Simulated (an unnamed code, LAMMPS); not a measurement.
# Settings and their price: glassy 56SiO2-11K2O-15CaO-11ZnO-7TiO2 (mol %) (74 atoms)

Density of this cell: 2.83 g/cm³. The cell holds 74 atoms: 15 Si, 6 K, 4 Ca, 3 Zn, 2 Ti and 44 O. Cell: a = 10.207 Å, b = 10.207 Å, c = 10.207 Å, α = 90.0°, β = 90.0°, γ = 90.0°. 74 atoms (15 Si, 6 K, 4 Ca, 3 Zn, 2 Ti, 44 O) placed at random at 2.74 g/cm³, melted at 4000 K for 10 ps at fixed volume with the Morse and Coulomb pair potential with partial charges (Pedone, Malavasi, Menziani, Cormack and Segre, J. Phys. Chem. B 110, 11780 (2006)). Quenched from 4000 K to 300 K at 20 K/ps and fixed volume, held 10 ps at zero pressure.

Geometry: as in the input.

Reference run: Kohn-Sham DFT, PBE, PAW (set soft_2), plane waves (unnamed code), cutoff 420 eV, Γ point, fixed occupations.

| Item | Value |
| --- | --- |
| r.m.s. force component | 1.271 eV/Å |
| pressure | 5.526 GPa |
| gap (highest filled to lowest empty level) | 2.149 eV |
| SCF cycles | 11 |
| time | 19 s on 4 threads of Arm Neoverse V1, shared host |

Q: Estimate how much each variant changes the results, and its time and memory.
- k-mesh 2×2×2
- functional PBEsol
- support functions medium
- cutoff 500 eV
- basis.ecutrho_ratio = 12, hamiltonian.hubbard.double_counting = "fll" and hamiltonian.hubbard.sites = [{"species": "Ti", "l": "d", "u_eff": 5.0}]

Each row is set against the plane-wave reference (Kohn-Sham DFT, PBE, PAW (set soft_2), plane waves; r.m.s. force component 1.27 eV/Å). Energies are set beside the reference only for runs with its functional, potentials and electron count. The program adds a Pulay correction for the finite basis to its stress, so pressure follows the cutoff otherwise than in a code without one. Times are for 4 threads of Arm Neoverse V1, shared host. The reference's time includes ELF and grids, which some other runs skip.

| run | Δ force, r.m.s. (meV/Å) | share of r.m.s. force (%) | Δ energy (meV/atom) | Δ pressure (GPa) | Δ gap (eV) | cycles | time | host memory (GiB) |
| --- | --- | --- | --- | --- | --- | --- | --- | --- |
| reference | - | - | - | - | - | 11 | 19 s | 1.4 |
| k-mesh 2×2×2 | 5.2 | 0.409 | -1.03 | 0.0113 | 0.0021 | 10 | 2.4 min | 6.3 |
| functional PBEsol | 63.1 | 4.96 | - | -3.10 | 0.0162 | 11 | 17 s | 1.4 |
| support functions medium | 0.85 | 0.0668 | -4.82 | 0.0054 | 3.0e-4 | 18 | 3.9 min | 2.9 |
| cutoff 500 eV | 0.705 | 0.0554 | -3.35 | 0.0145 | 2.0e-4 | 10 | 21 s | 1.6 |
| basis.ecutrho_ratio = 12, hamiltonian.hubbard.double_counting = "fll" and hamiltonian.hubbard.sites = [{"species": "Ti", "l": "d", "u_eff": 5.0}] | 80.4 | 6.32 | - | 0.235 | 0.411 | 15 | 30 s | 2.9 |

The change to functional PBEsol moves the forces by 63 meV/Å r.m.s. (5.0 %). Left aside here: basis.ecutrho_ratio = 12, hamiltonian.hubbard.double_counting = "fll" and hamiltonian.hubbard.sites = [{"species": "Ti", "l": "d", "u_eff": 5.0}] (80 meV/Å). Among numerical settings the force difference runs from 0.70 meV/Å (cutoff 500 eV) to 5.2 meV/Å (k-mesh 2×2×2). At 74 atoms the run with support functions medium takes roughly 12 times the time of plane waves (whose run also made extra analyses, so the like-for-like ratio is larger), in 18 SCF cycles against 11. In energy the support functions at preset levels lie below plane waves at 420 eV. Their grid holds more waves than that cutoff, so part of the difference is likely the reference's own basis error. 

[Hosts, paths, dates, database ids (printed as entryN), source tags and the programs' standing remarks are cut or masked in the printed files.]
